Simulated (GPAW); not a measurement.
Entries from a set of simulations; values are calculated unless marked as measured.

```json
{"subject": "Angle-resolved view of monolayer GeSe, strain +3 %", "lattice_ang": [[3.9346, 0.0, 0.0], [0.0, 4.5114, 0.0], [0.0, 0.0, 17.7838]], "atoms": [["Ge", 0.25, 0.392, 0.5687], ["Se", 0.75, 0.0047, 0.5694], ["Se", 0.25, 0.5047, 0.4306], ["Ge", 0.75, 0.892, 0.4313]], "method": "DFT, PBEsol, PAW datasets of GPAW, plane waves, scalar-relativistic", "program": "GPAW 26.7.0", "settings_of_one_run": "cutoff 420 eV, 8×6×1 k-mesh, Fermi-Dirac occupations, smearing width 0.02 eV, gpaw pw, DOS method Gaussian, spectral half width 0.05 eV, supercell matrix ([1, 0, 0], [0, 1, 0], [0, 0, 1]), primitive lattice ([3.9346, 0.0, 0.0], [0.0, 4.5114, 0.0], [0.0, 0.0, 17.78382]) Å, weights of the smooth orbitals' Fourier coefficients, renormalised", "cost": "2 runs, 2 min in all on 4 MPI ranks of Arm Neoverse V2, shared host (the runs of this entry)", "notes": "The affinity uses the Kohn–Sham gap, which is too small, so the true affinity is lower and the true ionisation potential usually higher.", "results": {"ionisation_potential": "4.87 eV", "electron_affinity_kohn_sham": "3.55 eV"}}
```

[Logs are printed without paths, hosts, clocks, repeated set-up lines and the standing remarks that a program may print on its own settings, such as how far it seeks lower states.]

[Hosts, paths, dates, database ids (printed as entryN), source tags and the programs' standing remarks are cut or masked in the printed files.]

[Maps of the electrostatic potential energy from the unnamed code leave out the sawtooth potential of an applied field or a dipole correction, so their vacuum need not be flat; work functions include it.]
